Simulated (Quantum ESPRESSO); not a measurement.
# NaCrO2: parallel and opposed starts

Does NaCrO2 prefer parallel or opposed moments, or none?

Method: WC with U = 3.5 eV on Cr d (ortho-atomic projectors); plane waves with GBRV 1.5 PBEsol potentials, no spin-orbit coupling, in Quantum ESPRESSO 7.5.

### Step 1. Starting point

Symmetry: R-3m, No. 166, trigonal system. Conventional cell: a = 2.991 Å, b = 2.991 Å, c = 15.762 Å, α = 90.00°, β = 90.00°, γ = 120.00°. Nearest to Na lie 6 O at 2.34 Å. Nearest to Cr lie 6 O at 2.02 Å. Nearest to O lie 3 Cr at 2.02 Å and 3 Na at 2.34 Å. Farther neighbours and most contacts between anions are not listed.

As a file:

```cif
data_structure
_symmetry_space_group_name_H-M 'P 1'
_symmetry_Int_Tables_number 1
_cell_length_a 5.5306
_cell_length_b 5.5306
_cell_length_c 5.5306
_cell_angle_alpha 31.375
_cell_angle_beta 31.375
_cell_angle_gamma 31.375
_cell_volume 40.70
loop_
_atom_site_label
_atom_site_type_symbol
_atom_site_fract_x
_atom_site_fract_y
_atom_site_fract_z
_atom_site_occupancy
Na1 Na 0.50000 0.50000 0.50000 1
Cr2 Cr 0.00000 0.00000 0.00000 1
O3 O 0.26720 0.26720 0.26720 1
O4 O 0.73280 0.73280 0.73280 1
```

The cell comes from Materials Project 2023-11-01, a database of computed structures, and need not be the stable phase.

### Step 2. Start 1: ferro +

The signs are those of the starting moments on the seeded atoms, the atoms that are given a moment.

Contents of pw.in:

```
&CONTROL
  calculation = 'scf'
  prefix = 'pwscf'
  outdir = './tmp'
  pseudo_dir = './pseudo'
  disk_io = 'nowf'
/
&SYSTEM
  ibrav = 0
  celldm(1) = 8
  nat = 4
  ntyp = 3
  ecutwfc = 40
  ecutrho = 280
  nbnd = 33
  input_dft = 'wc'
  occupations = 'smearing'
  smearing = 'fd'
  degauss = 0.00734986
  nspin = 2
  starting_magnetization(1) = 0
  starting_magnetization(2) = 0.2143
  starting_magnetization(3) = 0
/
&ELECTRONS
  conv_thr = 8d-09
  electron_maxstep = 150
  mixing_beta = 0.3
/
ATOMIC_SPECIES
Na     22.9898 na_pbesol_v1.5.uspp.F.UPF
Cr     51.9961 cr_pbesol_v1.5.uspp.F.UPF
O      15.9990 o_pbesol_v1.2.uspp.F.UPF
CELL_PARAMETERS alat
   0.3532375735361    0.2039418081532    1.2411037096000
  -0.3532375735361    0.2039418081532    1.2411037096000
   0.0000000000000   -0.4078836163299    1.2411037096000
ATOMIC_POSITIONS crystal
Na      0.5000000000    0.5000000000    0.5000000000
Cr      0.0000000000    0.0000000000    0.0000000000
O       0.2671962800    0.2671962800    0.2671962800
O       0.7328037200    0.7328037200    0.7328037200
K_POINTS automatic
8 8 8 0 0 0
HUBBARD {ortho-atomic}
U Cr-3d 3.5000
```

On the command line:

```
> OMP_NUM_THREADS=1 mpirun -n 4 pw.x -nk 4 -in pw.in > pw.out
```

Log:

```text
Program PWSCF v.7.5 starts

     IMPORTANT: XC functional enforced from input :
     Exchange-correlation= WC
                           (   1   4  11   4   0   0   0)
     Any further DFT definition will be discarded
     Please, verify this is what you really want

     Message from routine setup:
     using ibrav=0 with symmetry is DISCOURAGED, use correct ibrav instead

     K-points division:     npool     =       4
     Subspace diagonalization in iterative solution of the eigenvalue problem:

     G-vector sticks info
     --------------------
     sticks:   dense  smooth     PW     G-vecs:    dense   smooth      PW
     Sum        1259     723    253                21587     9369    1955

     Using Slab Decomposition

     bravais-lattice index     =            0
     lattice parameter (alat)  =       8.0000  a.u.
     unit-cell volume          =     274.6644 (a.u.)^3
     number of atoms/cell      =            4
     number of atomic types    =            3
     number of electrons       =        35.00
     number of Kohn-Sham states=           33
     kinetic-energy cutoff     =      40.0000  Ry
     charge density cutoff     =     280.0000  Ry
     scf convergence threshold =      8.0E-09
     mixing beta               =       0.3000
     number of iterations used =            8  plain     mixing
     Exchange-correlation= WC
                           (   1   4  11   4   0   0   0)
     Hubbard projectors: ortho-atomic
     Hubbard parameters of DFT+U (Dudarev formulation) in eV:
     U(Cr-3d) =  3.5000

     Internal variables: lda_plus_u =T, lda_plus_u_kind = 0

     Internal variables: orbital_resolved =F, hub_pot_fix =F, apply_U = F

     celldm(1)=   8.000000  celldm(2)=   0.000000  celldm(3)=   0.000000
     celldm(4)=   0.000000  celldm(5)=   0.000000  celldm(6)=   0.000000

     crystal axes: (cart. coord. in units of alat)
               a(1) = (   0.353238   0.203942   1.241104 )
               a(2) = (  -0.353238   0.203942   1.241104 )
               a(3) = (   0.000000  -0.407884   1.241104 )

     reciprocal axes: (cart. coord. in units 2 pi/alat)
               b(1) = (  1.415478  0.817227  0.268578 )
               b(2) = ( -1.415478  0.817227  0.268578 )
               b(3) = (  0.000000 -1.634453  0.268578 )

     PseudoPot. # 1 for Na read from file:
     na_pbesol_v1.5.uspp.F.UPF
     Pseudo is Ultrasoft, Zval =  9.0
     Generated by new atomic code, or converted to UPF format
     Using radial grid of  819 points,  5 beta functions with:
                l(1) =   0
                l(2) =   0
                l(3) =   1
                l(4) =   1
                l(5) =   2
     Q(r) pseudized with  8 coefficients,  rinner =    1.250   1.250   1.250
                                                       1.250   1.250

     PseudoPot. # 2 for Cr read from file:
     cr_pbesol_v1.5.uspp.F.UPF
     Pseudo is Ultrasoft + core correction, Zval = 14.0
     Generated by new atomic code, or converted to UPF format
     Using radial grid of  857 points,  6 beta functions with:
                l(1) =   0
                l(2) =   0
                l(3) =   1
                l(4) =   1
                l(5) =   2
                l(6) =   2
     Q(r) pseudized with  8 coefficients,  rinner =    0.950   0.950   0.950
                                                       0.950   0.950

     PseudoPot. # 3 for O  read from file:
     o_pbesol_v1.2.uspp.F.UPF
     Pseudo is Ultrasoft + core correction, Zval =  6.0
     Generated by new atomic code, or converted to UPF format
     Using radial grid of  737 points,  5 beta functions with:
                l(1) =   0
                l(2) =   0
                l(3) =   1
                l(4) =   1
                l(5) =   2
     Q(r) pseudized with  8 coefficients,  rinner =    0.900   0.900   0.900
                                                       0.900   0.900

     atomic species   valence    mass     pseudopotential
     Na                9.00    22.98980     Na( 1.00)
     Cr               14.00    51.99610     Cr( 1.00)
     O                 6.00    15.99900     O ( 1.00)

     Starting magnetic structure
     atomic species   magnetization
     Na              0.000
     Cr              0.214
     O               0.000

     12 Sym. Ops., with inversion, found

   Cartesian axes

     site n.     atom                  positions (alat units)
         1        Na     tau(   1) = (   0.0000000  -0.0000000   1.8616556  )
         2        Cr     tau(   2) = (   0.0000000   0.0000000   0.0000000  )
         3        O      tau(   3) = (  -0.0000000  -0.0000000   0.9948549  )
         4        O      tau(   4) = (  -0.0000000  -0.0000000   2.7284562  )

     number of k points=    65  Fermi-Dirac smearing, width (Ry)=  0.0073
                       cart. coord. in units 2pi/alat
        k(    1) = (   0.0000000   0.0000000   0.0000000), wk =   0.0019531
        k(    2) = (   0.0000000  -0.2043066   0.0335723), wk =   0.0117188
        k(    3) = (   0.0000000  -0.4086133   0.0671445), wk =   0.0117188
        k(    4) = (   0.0000000  -0.6129199   0.1007168), wk =   0.0117188
        k(    5) = (   0.0000000   0.8172266  -0.1342891), wk =   0.0058594
        [... 60 further k-points ...]

     Dense  grid:    21587 G-vectors     FFT dimensions: (  60,  60,  60)

     Smooth grid:     9369 G-vectors     FFT dimensions: (  45,  45,  45)

     Check: negative core charge=   -0.000007
     Generating pointlists ...
     new r_m :   0.2284 (alat units)  1.8269 (a.u.) for type    1
     new r_m :   0.1965 (alat units)  1.5723 (a.u.) for type    2
     new r_m :   0.1965 (alat units)  1.5723 (a.u.) for type    3

     Initial potential from superposition of free atoms

     starting charge      33.9936, renormalised to      35.0000

     negative rho (up, down):  6.201E-04 3.958E-04

     STARTING HUBBARD OCCUPATIONS:

     =================== HUBBARD OCCUPATIONS ===================
     ------------------------ ATOM    2 ------------------------
     Tr[ns(  2)] (up, down, total) =   3.40000  0.00000  3.40000
     Atomic magnetic moment for atom   2 =   3.40000
     [... lines left out ...]
     Number of occupied Hubbard levels =    3.4000

     Atomic wfc used for Hubbard projectors are orthogonalized

     Starting wfcs are   23 randomized atomic wfcs +   10 random wfcs

     Self-consistent Calculation

     iteration #  1     ecut=    40.00 Ry     beta= 0.30
     Davidson diagonalization with overlap
     ethr =  1.00E-02,  avg # of iterations =  6.2

     =================== HUBBARD OCCUPATIONS ===================
     ------------------------ ATOM    2 ------------------------
     Tr[ns(  2)] (up, down, total) =   3.44457  0.35761  3.80218
     Atomic magnetic moment for atom   2 =   3.08695
     [... lines left out ...]
     Number of occupied Hubbard levels =    3.8022

     negative rho (up, down):  1.464E-04 1.095E-03

     total energy              =    -335.35526324 Ry
     estimated scf accuracy    <       0.90402839 Ry

     total magnetization       =     3.00 Bohr mag/cell
     absolute magnetization    =     3.21 Bohr mag/cell

     iteration #  2     ecut=    40.00 Ry     beta= 0.30
     Davidson diagonalization with overlap
     ethr =  2.58E-03,  avg # of iterations =  1.1

     negative rho (up, down):  6.332E-05 1.514E-03

     total energy              =    -335.46474123 Ry
     estimated scf accuracy    <       0.12524993 Ry

     total magnetization       =     3.00 Bohr mag/cell
     absolute magnetization    =     3.20 Bohr mag/cell

     iteration #  3     ecut=    40.00 Ry     beta= 0.30
     Davidson diagonalization with overlap
     ethr =  3.58E-04,  avg # of iterations =  2.5

     negative rho (up, down):  0.000E+00 2.471E-03

     total energy              =    -335.47295200 Ry
     estimated scf accuracy    <       0.03600701 Ry

     total magnetization       =     3.00 Bohr mag/cell
     absolute magnetization    =     3.17 Bohr mag/cell

     [... further iterations left out ...]

     iteration #  9     ecut=    40.00 Ry     beta= 0.30
     Davidson diagonalization with overlap
     ethr =  6.35E-09,  avg # of iterations =  2.0

     negative rho (up, down):  0.000E+00 3.969E-03

     total energy              =    -335.47987598 Ry
     estimated scf accuracy    <       0.00000176 Ry

     total magnetization       =     3.00 Bohr mag/cell
     absolute magnetization    =     3.17 Bohr mag/cell

     iteration # 10     ecut=    40.00 Ry     beta= 0.30
     Davidson diagonalization with overlap
     ethr =  5.04E-09,  avg # of iterations =  1.0

     negative rho (up, down):  0.000E+00 3.969E-03

     total energy              =    -335.47987663 Ry
     estimated scf accuracy    <       0.00000025 Ry

     total magnetization       =     3.00 Bohr mag/cell
     absolute magnetization    =     3.17 Bohr mag/cell

     iteration # 11     ecut=    40.00 Ry     beta= 0.30
     Davidson diagonalization with overlap
     ethr =  7.09E-10,  avg # of iterations =  1.5

     negative rho (up, down):  0.000E+00 3.968E-03

     total energy              =    -335.47987683 Ry
     estimated scf accuracy    <       0.00000003 Ry

     total magnetization       =     3.00 Bohr mag/cell
     absolute magnetization    =     3.17 Bohr mag/cell

     iteration # 12     ecut=    40.00 Ry     beta= 0.30
     Davidson diagonalization with overlap
     ethr =  9.93E-11,  avg # of iterations =  1.7

     negative rho (up, down):  0.000E+00 3.968E-03

     Magnetic moment per site  (integrated on atomic sphere of radius R)
     atom   1 (R=0.228)  charge=  8.0027  magn= -0.0009
     atom   2 (R=0.197)  charge= 10.9789  magn=  2.5237
     atom   3 (R=0.197)  charge=  5.5648  magn= -0.0222
     atom   4 (R=0.197)  charge=  5.5648  magn= -0.0222

     End of self-consistent calculation

     =================== HUBBARD OCCUPATIONS ===================
     ------------------------ ATOM    2 ------------------------
     Tr[ns(  2)] (up, down, total) =   3.59939  0.56251  4.16190
     Atomic magnetic moment for atom   2 =   3.03688
     [... lines left out ...]
     Number of occupied Hubbard levels =    4.1619

     Number of k-points >= 100: set verbosity='high' to print the bands.

     the Fermi energy is    10.6662 ev

!    total energy              =    -335.47987701 Ry
     estimated scf accuracy    <          4.0E-09 Ry
     smearing contrib. (-TS)   =      -0.00000001 Ry
     internal energy E=F+TS    =    -335.47987700 Ry

     The total energy is F=E-TS. E is the sum of the following terms:
     one-electron contribution =    -164.12976115 Ry
     hartree contribution      =      99.04111535 Ry
     xc contribution           =     -51.41202155 Ry
     ewald contribution        =    -219.09862820 Ry
     Hubbard energy            =       0.11941854 Ry

     total magnetization       =     3.00 Bohr mag/cell
     absolute magnetization    =     3.17 Bohr mag/cell

     convergence has been achieved in  12 iterations

=------------------------------------------------------------------------------=
   JOB DONE.
=------------------------------------------------------------------------------=
```

Run time: 66 s. Hardware: 4 MPI ranks of Arm Neoverse V2, shared host; peak memory 0.45 GiB.

Spin moment in the atom's sphere by atom:

```csv
atom,spin moment in the atom's sphere (μB)
Na1,0.00
Cr2,2.52
O3,-0.02
O4,-0.02
```

Read from the output:

```yaml
smearing_term_ts: 9.42e-8 eV
magnetization: 3 μB
absolute_magnetization: 3.171 μB
final_state: ferromagnetic
```

(Continued in part 2 of 3.)

[Logs and program files are shortened in this print: banners, set-up blocks, solver, clock and traceback lines can be left out without a mark of their own.]

[Logs are printed without paths, hosts, clocks, repeated set-up lines and the standing remarks that a program may print on its own settings, such as how far it seeks lower states.]

[Hosts, paths, dates, database ids (printed as entryN), source tags and the programs' standing remarks are cut or masked in the printed files.]

[Where a cell is said to come from a database of computed structures, the database is the Materials Project.]
